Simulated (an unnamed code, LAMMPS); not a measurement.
**What do other settings change for amorphous 30In2O3-70HfO2 (mol %) (83 atoms)?**

Density of this cell: 7.67 g/cm³. The cell holds 83 atoms: 14 In, 16 Hf and 53 O. Its edges and angles: a = 10.476 Å, b = 10.476 Å, c = 10.476 Å, α = 90.0°, β = 90.0°, γ = 90.0°. 83 atoms (14 Sc, 16 Zr, 53 O) placed at random at 4.52 g/cm³, melted at 5000 K for 10 ps at fixed volume with the Morse and Coulomb pair potential with partial charges (Pedone, Malavasi, Menziani, Cormack and Segre, J. Phys. Chem. B 110, 11780 (2006)). Quenched from 5000 K to 300 K at 200 K/ps and fixed volume, held 10 ps at zero pressure, then minimised at fixed cell. Then Sc was replaced by In, Zr was replaced by Hf and the cell scaled by 1.022 (the potential has no terms for the new elements, so the cell is a start for a DFT relaxation).

Geometry: as in the input.

Reference run: Kohn-Sham DFT, PBE, PAW (set soft_2), plane waves (unnamed code), cutoff 420 eV, Γ point, fermi-dirac smearing of 0.05 eV.

```
r.m.s. force component                           : 0.5264 eV/Å
pressure                                         : -7.341 GPa
gap (highest filled to lowest empty level) : 1.816 eV
SCF cycles                                       : 11
time                                             : 41 s on 4 threads of Arm Neoverse V1, shared host
```

Q: Estimate how much each variant changes the results, and its time and memory.
- cutoff 200 eV
- cutoff 350 eV
- functional revPBE
- accuracy high
- functional r2SCAN (500 eV)
- functional RPBE
- k-mesh 2×2×2
- support functions low

Differences are against the plane-wave reference (Kohn-Sham DFT, PBE, PAW (set soft_2), plane waves), whose r.m.s. force component is 0.526 eV/Å. Energies are set beside the reference only for runs with its functional, potentials and electron count. The program adds a Pulay correction for the finite basis to its stress, so pressure follows the cutoff otherwise than in a code without one. Times are for 4 threads of Arm Neoverse V1, shared host. The reference's time includes grids, which some other runs skip.

```csv
run,"Δ force, r.m.s. (meV/Å)",share of r.m.s. force (%),Δ energy (meV/atom),Δ pressure (GPa),Δ gap (eV),cycles,time,host memory (GiB)
reference,-,-,-,-,-,11,41 s,1.9
cutoff 200 eV,537,102,6950,6.35,-0.519,12,18 s,0.94
cutoff 350 eV,11.8,2.24,59.7,-0.157,-0.0077,11,28 s,1.5
functional revPBE,25.6,4.87,-,2.79,0.0803,11,37 s,1.9
accuracy high,0.01,0.0019,0,0,0,13,42 s,2.0
functional r2SCAN (500 eV),64.9,12.3,-,-5.23,0.473,11,73 s,3.7
functional RPBE,35.4,6.72,-,3.81,0.106,11,36 s,1.9
k-mesh 2×2×2,16.2,3.07,-3.54,0.0524,-0.0066,11,5.7 min,11
support functions low,1.32,0.251,-5.92,-0.0365,0.0013,17,4.8 min,3.8
```

Among the changes of functional, dispersion, potentials or spin set against this reference, functional r2SCAN (500 eV) moves the forces most, by 65 meV/Å r.m.s. (12 %). Among numerical settings the force difference runs from 0.01 meV/Å (accuracy high) to 537 meV/Å (cutoff 200 eV). The tighter setting k-mesh 2×2×2 moves forces by 3.1 %, so the reference isn't converged in that respect. At 83 atoms the run with support functions low takes roughly 7.1 times the time of plane waves (whose run also made extra analyses, so the like-for-like ratio is larger), in 17 SCF cycles against 11. Differences between support functions and plane waves include what basis error the plane-wave run still has. 

[Logs are printed without paths, hosts, clocks, repeated set-up lines and the standing remarks that a program may print on its own settings, such as how far it seeks lower states.]

[Hosts, paths, dates, database ids (printed as entryN), source tags and the programs' standing remarks are cut or masked in the printed files.]
